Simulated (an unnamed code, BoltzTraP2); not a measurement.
# AgRhO2: deformation potentials from strained cells

Wanted: volume and shear deformation potentials of AgRhO2, with elastic constants from the same runs. The cell was relaxed beforehand at this level; its volume lies 9.2 % under that of the starting entry.

Program: the unnamed code. Level of theory: DFT LDA, scalar-relativistic, plane waves, PAW. Results are calculated unless marked as measured.

### Step 1. Set-up

The structure is trigonal, space group R-3m (No. 166). Conventional cell: a = 3.024 Å, b = 3.024 Å, c = 18.340 Å, α = 90.00°, β = 90.00°, γ = 120.00°. Nearest to Ag lie 2 O at 2.06 Å. Nearest to Rh lie 6 O at 2.01 Å. Nearest to O lie 3 Rh at 2.01 Å and 1 Ag at 2.06 Å. Farther neighbours and most contacts between anions are not listed.

### Step 2. Tight relaxation

The runs that follow take small differences, which need a base closer to rest than an ordinary relaxation gives.

File input.yaml:

```yaml
crystal:
  lattice:
    - [1.5122043685, 0.8730715992, 6.1134257695]
    - [-1.5122043685, 0.8730715992, 6.1134257695]
    - [0.0, -1.7461431985, 6.1134257695]
  atoms:
    - { symbol: Ag, position: [1.0, 0.0, 0.0] }
    - { symbol: Rh, position: [0.5, 0.5, 0.5] }
    - { symbol: O, position: [0.8875018222, 0.8875018222, 0.8875018222] }
    - { symbol: O, position: [0.1124981778, 0.1124981778, 0.1124981778] }
kpoints:
  mp_grid: { grid: [15, 15, 15] }
hamiltonian:
  xc: lda
scf:
  occupations: { method: fixed }
output:
  forces: true
  stress: true
  eigenvalues: true
relax:
  adjacent_minimum: "off"
  f_tol: 0.001
  max_steps: 60
  cell: { stress_tol: 0.01 }
```

Launch:

```bash
$ dft run input.yaml --threads 2 --pin off --max-ram 5120MiB --backend cpu --events-out ev --progress --plain --runs-dir out
```

Numbers of over 12 decimals in the logs are rounded to 6 here.

The log of the run:

```text
[...]
cell:  # Å, volume = 48.4307 Å³
    - [1.512181, 0.873058, 6.113953]
    - [-1.512181, 0.873058, 6.113953]
    - [0, -1.746117, 6.113953]
  atoms:
    - { symbol: Ag, position: [1.0, 5.551115123125783e-17, 0.0] }
    - { symbol: Rh, position: [0.5, 0.5, 0.500000] }
    - { symbol: O, position: [0.887498, 0.887498, 0.887498] }
    - { symbol: O, position: [0.112502, 0.112502, 0.112502] }
[key lines of the parts left out:]
SCF converged after 7 iterations
Free energy (F): -14844.580265 eV
Fermi energy:    14.136677 eV
P = ⅓ Tr σ = -0.0021 GPa (-0.021 kbar)
```

Elapsed: 51 s, on 2 threads of Intel Xeon Platinum 8375C at 2.90GHz (Ice Lake), shared host; peak memory 0.69 GiB.

Little changed from the start: no atom moved by 0.005 Å and no cell edge by 0.1 %.

Numbers from this step:

```
free energy                         : -14844.5803 eV
pressure                            : -0.002123 GPa
energy per atom                     : -3711.1451 eV
volume per atom                     : 12.11 Å³
VBM k                               : 0.06667, 0.4, -0.3333
CBM k                               : 0.06667, 0.4, 0.4
gap on the ground-state mesh        : 0.4746 eV
direct gap on the ground-state mesh : 0.7843 eV
```

### Step 3. Effective masses

Central differences along 13 directions give the curvature at each extremum. Two step lengths are used, which the caption names.

File input.yaml:

```yaml
crystal:
  lattice:
    - [1.5121814124, 0.8730583455, 6.1139531928]
    - [-1.5121814124, 0.8730583455, 6.1139531928]
    - [0.0, -1.746116691, 6.1139531928]
  atoms:
    - { symbol: Ag, position: [1.0, 0.0, 0.0] }
    - { symbol: Rh, position: [0.5, 0.5, 0.5] }
    - { symbol: O, position: [0.8874978778, 0.8874978778, 0.8874978778] }
    - { symbol: O, position: [0.1125021222, 0.1125021222, 0.1125021222] }
kpoints:
  mp_grid: { grid: [15, 15, 15] }
hamiltonian:
  xc: lda
scf:
  occupations: { method: gaussian, width: 0.01 }
  n_extra_bands: 10
output:
  eigenvalues: true
  eigenstates:
    kpoints:
      - [0.090440809, 0.411395691, 0.411395691]
      - [0.092366178, 0.409470322, 0.411395691]
      - [0.091552421, 0.412507304, 0.409172466]
      - [0.098225336, 0.419180218, 0.419180218]
      - [0.092588279, 0.410820278, 0.409823634]
      - [0.091016222, 0.409248221, 0.412967749]
      - [0.097306742, 0.415538741, 0.416900183]
      - [0.086297758, 0.404529758, 0.405891199]
      [... 151 more points cut here ...]
checkpoint:
  read: start.run
  write: ck
  compress: false
  write_wavefunctions: false
  write_every: 100000
```

The log of the run:

```text
[...]
Crystal: 4 atoms, lattice volume = 48.431 Å³
Basis set: ecut = 420 eV, 939 PW (Γ), FFT grids on a1−a3, a2−a3, a3
Bands: 34, of which v1, the nominal top of the filled ones, is band 24 counted from 1 (23 counted from 0)
Symmetry: 12 space group operations
[...]
k-points: 344 of 3375
[...]
--- Band table (eV; the first three rows and the last of 344) ---
  k-point 0: bands = [... 20 lower, 10.9045, 12.3032, 12.3032, 13.0310, 15.6645, 17.1769, 17.1769, 19.6408, ... 6 higher]
  k-point 1: bands = [... 20 lower, 10.8316, 12.4381, 12.4955, 13.0559, 15.7272, 17.0019, 17.1392, 19.8728, ... 6 higher]
  k-point 2: bands = [... 20 lower, 10.8212, 12.6448, 12.8778, 13.1346, 15.8539, 16.6489, 17.0407, 20.4206, ... 6 higher]
  k-point 343: bands = [... 20 lower, 11.6629, 12.4644, 12.5446, 14.0368, 16.1933, 16.9571, 17.0415, 18.4743, ... 6 higher]
[key lines of the parts left out:]
SCF converged after 2 iterations
Free energy (F): -14844.580265 eV
Fermi energy:    14.374037 eV
```

Wall time 9.3 s (2 threads); peak memory 0.7 GiB; 18 s of CPU time.

Numbers from this step:

| Quantity | Value |
| --- | --- |
| gap | 0.4502 eV |
| least direct gap at the extrema | 0.7519 eV |

Principal masses from central differences at 0.008 and 0.03 1/Å; none where several bands meet, where no mass tensor could be fitted or where the gap at the point is too small for a parabola; further search points (duplicates, points on the flank of a listed extremum, points without a mass tensor) are left out. Band extrema:

```csv
band,point,k1,k2,k3,valleys in the zone,degeneracy,E - E_VBM (eV),direct gap there (eV),m1 (m_e),m2 (m_e),m3 (m_e),DOS mass of one valley (m_e),conductivity mass (m_e),non-parabolicity (1/eV)
conduction,"(0.09,0.41,0.41)",0.0904,0.4114,0.4114,6,1,0.4502,0.7519,0.284,0.479,0.736,0.465,0.431,-
valence,"(0,0.36,0.64)",0.0046,0.3646,-0.3577,6,1,0,2.218,1.27,1.43,8.09,2.45,1.86,-
```

The refined gap is 0.450 eV, 24 meV under the value on the ground-state mesh, which misses an extremum.

### Step 4. Strained cell: uniform, +0.5 %

Uniform scaling of the cell gives the volume potentials and the stiffness against it.

The cell differs from the one that the last finished run ended in (a 6.358 → 6.390 Å, b 6.358 → 6.390 Å, c 6.358 → 6.390 Å).

File input.yaml:

```yaml
crystal:
  lattice:
    - [1.5197423194, 0.8774236372, 6.1445229587]
    - [-1.5197423194, 0.8774236372, 6.1445229587]
    - [0.0, -1.7548472744, 6.1445229587]
  atoms:
    - { symbol: Ag, position: [1.0, 0.0, 0.0] }
    - { symbol: Rh, position: [0.5, 0.5, 0.5] }
    - { symbol: O, position: [0.8874978778, 0.8874978778, 0.8874978778] }
    - { symbol: O, position: [0.1125021222, 0.1125021222, 0.1125021222] }
kpoints:
  mp_grid: { grid: [12, 12, 12] }
hamiltonian:
  xc: lda
scf:
  occupations: { method: gaussian, width: 0.01 }
  n_extra_bands: 7
output:
  forces: true
  stress: true
  eigenvalues: true
  eigenstates:
    kpoints:
      - [-0.090440809, -0.411395691, -0.411395691]
      - [-0.411395691, -0.090440809, -0.411395691]
      - [-0.411395691, -0.411395691, -0.090440809]
      - [-0.004551396, -0.364644306, 0.35773574]
      - [-0.004551396, 0.35773574, -0.364644306]
      - [-0.364644306, -0.004551396, 0.35773574]
      - [0.35773574, -0.004551396, -0.364644306]
      - [-0.364644306, 0.35773574, -0.004551396]
      - [0.35773574, -0.364644306, -0.004551396]
  write_potential: true
  volumetric_format: npy
relax:
  adjacent_minimum: "off"
  f_tol: 0.002
  max_steps: 30
```

The log of the run:

```text
[...]
--- Relaxed structure (4 steps of the walk, 4 accepted, 0 SCFs on fresh bases) ---
  F+E_penalty+E_count = -14844.57391682 eV   max|allowed force component| = 2.543e-4 eV/Å
  atoms:
    - { symbol: Ag, position: [1.0, -5.551115123125783e-17, 5.551115123125783e-17] }
    - { symbol: Rh, position: [0.500000, 0.500000, 0.500000] }
    - { symbol: O, position: [0.887194, 0.887194, 0.887194] }
    - { symbol: O, position: [0.112806, 0.112806, 0.112806] }
[key lines of the parts left out:]
SCF converged after 5 iterations
Free energy (F): -14844.573917 eV
Fermi energy:    14.027191 eV
P = ⅓ Tr σ = -2.7474 GPa (-27.474 kbar)
```

The job ended after 23 s (2 threads; peak memory 0.56 GiB).

Step by step:

| step | energy less that of the first step (eV) | largest force component (eV/Å) |
| --- | --- | --- |
| 1 | 0.0000 | 0.1104 |
| 2 | -0.0005 | 0.0490 |
| 3 | -0.0006 | 0.0002 |
| 4 | -0.0006 | 0.0003 |

The run keeps the 12 symmetry operations that it works with, so distortions that break them were not tested.

Final coordinates:

```xyz
4
Lattice="1.5197 0.8774 6.1445 -1.5197 0.8774 6.1445 0.0000 -1.7548 6.1445" Properties=species:S:1:pos:R:3 pbc="T T T"
Ag    1.5197    0.8774    6.1445
Rh    0.0000    0.0000    9.2168
O     0.0000    0.0000   16.3541
O     0.0000    0.0000    2.0794
```

From the run's Fermi level; bands 1 to 24 are filled. Levels at the listed points:

```
     k1       k2       k3  band 22 (eV)  band 23 (eV)  band 24 (eV)  band 25 (eV)  band 26 (eV)  band 27 (eV)
-0.0904  -0.4114  -0.4114        -1.493       -0.8964       -0.4961        0.2235         2.559         3.194
-0.4114  -0.0904  -0.4114        -1.493       -0.8964       -0.4961        0.2235         2.559         3.194
-0.4114  -0.4114  -0.0904        -1.493       -0.8964       -0.4961        0.2235         2.559         3.194
-0.0046  -0.3646   0.3577        -1.615       -0.6742       -0.2035         1.975         2.003         4.319
-0.0046   0.3577  -0.3646        -1.615       -0.6742       -0.2035         1.975         2.003         4.319
-0.3646  -0.0046   0.3577        -1.615       -0.6742       -0.2035         1.975         2.003         4.319
 0.3577  -0.0046  -0.3646        -1.615       -0.6742       -0.2035         1.975         2.003         4.319
-0.3646   0.3577  -0.0046        -1.615       -0.6742       -0.2035         1.975         2.003         4.319
 0.3577  -0.3646  -0.0046        -1.615       -0.6742       -0.2035         1.975         2.003         4.319
```

The pressure is -2.75 GPa.

First to last step the energy falls by 0.001 eV; the largest move, 0.006 Å, is that of O4 and 1 other atom alike.

### Step 5. Strained cell: uniform, -0.5 %

The opposite sign, so that central differences cancel the even orders.

The cell differs from the one that the last finished run ended in (a 6.390 → 6.327 Å, b 6.390 → 6.327 Å, c 6.390 → 6.327 Å).

Changes to input.yaml since step 4:

```diff
@@ -2,5 +2,5 @@
   lattice:
-    - [1.5197423194, 0.8774236372, 6.1445229587]
-    - [-1.5197423194, 0.8774236372, 6.1445229587]
-    - [0.0, -1.7548472744, 6.1445229587]
+    - [1.5046205053, 0.8686930537, 6.0833834268]
+    - [-1.5046205053, 0.8686930537, 6.0833834268]
+    - [0.0, -1.7373861075, 6.0833834268]
   atoms:
```

The log of the run:

```text
[...]
Crystal: 4 atoms, lattice volume = 47.708 Å³
Basis set: ecut = 420 eV, 915 PW (Γ), FFT grids on a1−a2, a2, −a2+a3
Bands: 31, of which v1, the nominal top of the filled ones, is band 24 counted from 1 (23 counted from 0)
Symmetry: 12 space group operations
[...]
k-points: 189 of 1728
[...]
--- Relaxed structure (4 steps of the walk, 4 accepted, 0 SCFs on fresh bases) ---
  F+E_penalty+E_count = -14844.57365477 eV   max|allowed force component| = 2.339e-4 eV/Å
  atoms:
    - { symbol: Ag, position: [1.0, -5.551115123125783e-17, 0.0] }
    - { symbol: Rh, position: [0.500000, 0.500000, 0.500000] }
    - { symbol: O, position: [0.887789, 0.887789, 0.887789] }
    - { symbol: O, position: [0.112211, 0.112211, 0.112211] }
[key lines of the parts left out:]
SCF converged after 5 iterations
Free energy (F): -14844.573655 eV
Fermi energy:    14.710455 eV
P = ⅓ Tr σ = 2.9830 GPa (29.830 kbar)
```

Run time: 20 s. Hardware: 2 threads; peak memory 0.57 GiB; 40 s of CPU time.

Relaxation path:

```csv
step,energy less that of the first step (eV),largest force component (eV/Å)
1,0.0000,0.1161
2,-0.0005,0.0506
3,-0.0006,0.0003
4,-0.0006,0.0002
```

The run keeps the 12 symmetry operations that it works with, so distortions that break them were not tested.

Final coordinates:

```cif
data_structure
_symmetry_space_group_name_H-M 'P 1'
_symmetry_Int_Tables_number 1
_cell_length_a 6.3266
_cell_length_b 6.3266
_cell_length_c 6.3266
_cell_angle_alpha 27.516
_cell_angle_beta 27.516
_cell_angle_gamma 27.516
_cell_volume 47.71
loop_
_atom_site_label
_atom_site_type_symbol
_atom_site_fract_x
_atom_site_fract_y
_atom_site_fract_z
_atom_site_occupancy
Ag1 Ag 0.00000 0.00000 0.00000 1
Rh2 Rh 0.50000 0.50000 0.50000 1
O3 O 0.88779 0.88779 0.88779 1
O4 O 0.11221 0.11221 0.11221 1
```

From the run's Fermi level; bands 1 to 24 are filled. Levels at the listed points:

```
     k1       k2       k3  band 22 (eV)  band 23 (eV)  band 24 (eV)  band 25 (eV)  band 26 (eV)  band 27 (eV)
-0.0904  -0.4114  -0.4114        -1.612        -0.961       -0.5365        0.2495         2.582         3.308
-0.4114  -0.0904  -0.4114        -1.612        -0.961       -0.5365        0.2495         2.582         3.308
-0.4114  -0.4114  -0.0904        -1.612        -0.961       -0.5365        0.2495         2.582         3.308
-0.0046  -0.3646   0.3577        -1.695        -0.731       -0.2246         2.033         2.036         4.351
-0.0046   0.3577  -0.3646        -1.695        -0.731       -0.2246         2.033         2.036         4.351
-0.3646  -0.0046   0.3577        -1.695        -0.731       -0.2246         2.033         2.036         4.351
 0.3577  -0.0046  -0.3646        -1.695        -0.731       -0.2246         2.033         2.036         4.351
-0.3646   0.3577  -0.0046        -1.695        -0.731       -0.2246         2.033         2.036         4.351
 0.3577  -0.3646  -0.0046        -1.695        -0.731       -0.2246         2.033         2.036         4.351
```

The pressure is 2.98 GPa.

First to last step the energy falls by 0.001 eV; the largest move, 0.005 Å, is that of O3 and 1 other atom alike.

### Step 6. Strained cell: along x, +0.5 %

A stretch along x gives the potentials and stresses for that axis.

Changes to input.yaml since step 5:

```diff
@@ -2,5 +2,5 @@
   lattice:
-    - [1.5046205053, 0.8686930537, 6.0833834268]
-    - [-1.5046205053, 0.8686930537, 6.0833834268]
-    - [0.0, -1.7373861075, 6.0833834268]
+    - [1.5197423194, 0.8730583455, 6.1139531928]
+    - [-1.5197423194, 0.8730583455, 6.1139531928]
+    - [0.0, -1.746116691, 6.1139531928]
   atoms:
```

The log of the run:

```text
[...]
Crystal: 4 atoms, lattice volume = 48.673 Å³
Basis set: ecut = 420 eV, 943 PW (Γ), FFT grids on a1−a2, a2, −a2+a3
Bands: 31, of which v1, the nominal top of the filled ones, is band 24 counted from 1 (23 counted from 0)
Symmetry: 4 space group operations
[...]
k-points: 476 of 1728
[...]
--- Relaxed structure (3 steps of the walk, 3 accepted, 0 SCFs on fresh bases) ---
  F+E_penalty+E_count = -14844.57931831 eV   max|allowed force component| = 6.005e-5 eV/Å
  atoms:
    - { symbol: Ag, position: [1.0, 0.0, 5.551115123125783e-17] }
    - { symbol: Rh, position: [0.5, 0.5, 0.5] }
    - { symbol: O, position: [0.887962, 0.887962, 0.886118] }
    - { symbol: O, position: [0.112038, 0.112038, 0.113882] }
[key lines of the parts left out:]
SCF converged after 6 iterations
Free energy (F): -14844.579318 eV
Fermi energy:    14.256313 eV
P = ⅓ Tr σ = -0.8630 GPa (-8.630 kbar)
```

The job ended after 44 s (2 threads; peak memory 0.82 GiB).

Hardly anything moved in the relaxation; the energy changed by under 0.2 meV an atom.

From the run's Fermi level; bands 1 to 24 are filled. Levels at the listed points:

| k1 | k2 | k3 | band 22 (eV) | band 23 (eV) | band 24 (eV) | band 25 (eV) | band 26 (eV) | band 27 (eV) |
| --- | --- | --- | --- | --- | --- | --- | --- | --- |
| -0.0904 | -0.4114 | -0.4114 | -1.531 | -0.9254 | -0.522 | 0.2331 | 2.561 | 3.227 |
| -0.4114 | -0.0904 | -0.4114 | -1.531 | -0.9254 | -0.522 | 0.2331 | 2.561 | 3.227 |
| -0.4114 | -0.4114 | -0.0904 | -1.51 | -0.929 | -0.5129 | 0.2391 | 2.573 | 3.245 |
| -0.0046 | -0.3646 | 0.3577 | -1.651 | -0.7045 | -0.2132 | 1.972 | 2.014 | 4.316 |
| -0.0046 | 0.3577 | -0.3646 | -1.651 | -0.7054 | -0.2129 | 1.973 | 2.013 | 4.315 |
| -0.3646 | -0.0046 | 0.3577 | -1.651 | -0.7045 | -0.2132 | 1.972 | 2.014 | 4.316 |
| 0.3577 | -0.0046 | -0.3646 | -1.651 | -0.7054 | -0.2129 | 1.973 | 2.013 | 4.315 |
| -0.3646 | 0.3577 | -0.0046 | -1.647 | -0.6922 | -0.2117 | 1.997 | 2.004 | 4.332 |
| 0.3577 | -0.3646 | -0.0046 | -1.647 | -0.6922 | -0.2117 | 1.997 | 2.004 | 4.332 |

### Step 7. Strained cell: along x, -0.5 %

The same strain reversed: the difference of the two runs gives the linear term.

Changes to input.yaml since step 6:

```diff
@@ -2,4 +2,4 @@
   lattice:
-    - [1.5197423194, 0.8730583455, 6.1139531928]
-    - [-1.5197423194, 0.8730583455, 6.1139531928]
+    - [1.5046205053, 0.8730583455, 6.1139531928]
+    - [-1.5046205053, 0.8730583455, 6.1139531928]
     - [0.0, -1.746116691, 6.1139531928]
```

The log of the run:

```text
[...]
Crystal: 4 atoms, lattice volume = 48.189 Å³
Basis set: ecut = 420 eV, 931 PW (Γ), FFT grids on a1−a2, a2, −a2+a3
Bands: 31, of which v1, the nominal top of the filled ones, is band 24 counted from 1 (23 counted from 0)
Symmetry: 4 space group operations
[...]
k-points: 476 of 1728
[...]
--- Relaxed structure (3 steps of the walk, 3 accepted, 0 SCFs on fresh bases) ---
  F+E_penalty+E_count = -14844.57934509 eV   max|allowed force component| = 7.454e-5 eV/Å
  atoms:
    - { symbol: Ag, position: [1.0, -5.551115123125783e-17, 0.0] }
    - { symbol: Rh, position: [0.5, 0.5, 0.5] }
    - { symbol: O, position: [0.887021, 0.887021, 0.888909] }
    - { symbol: O, position: [0.112979, 0.112979, 0.111091] }
[key lines of the parts left out:]
SCF converged after 6 iterations
Free energy (F): -14844.579345 eV
Fermi energy:    14.473584 eV
P = ⅓ Tr σ = 0.8786 GPa (8.786 kbar)
```

Run time: 43 s. Hardware: 2 threads; peak memory 0.82 GiB; 85 s of CPU time.

No atom moved by 0.005 Å in the relaxation.

From the run's Fermi level; bands 1 to 24 are filled. Levels at the listed points:

```
     k1       k2       k3  band 22 (eV)  band 23 (eV)  band 24 (eV)  band 25 (eV)  band 26 (eV)  band 27 (eV)
-0.0904  -0.4114  -0.4114        -1.572       -0.9303       -0.5076        0.2403          2.58         3.276
-0.4114  -0.0904  -0.4114        -1.572       -0.9303       -0.5076        0.2403          2.58         3.276
-0.4114  -0.4114  -0.0904        -1.594       -0.9253       -0.5175        0.2346         2.567         3.257
-0.0046  -0.3646   0.3577        -1.657       -0.6983       -0.2135          2.02         2.042         4.356
-0.0046   0.3577  -0.3646        -1.657       -0.6974       -0.2137         2.017         2.045         4.357
-0.3646  -0.0046   0.3577        -1.657       -0.6983       -0.2135          2.02         2.042         4.356
 0.3577  -0.0046  -0.3646        -1.657       -0.6974       -0.2137         2.017         2.045         4.357
-0.3646   0.3577  -0.0046        -1.661       -0.7109       -0.2155         2.013         2.035          4.34
 0.3577  -0.3646  -0.0046        -1.661       -0.7109       -0.2155         2.013         2.035          4.34
```

(Continued in part 2 of 2.)

[Launcher and loader lines and one remark on files are left out of these logs.]

[Logs are printed without paths, hosts, clocks, repeated set-up lines and the standing remarks that a program may print on its own settings, such as how far it seeks lower states.]

[Hosts, paths, dates, database ids (printed as entryN), source tags and the programs' standing remarks are cut or masked in the printed files.]
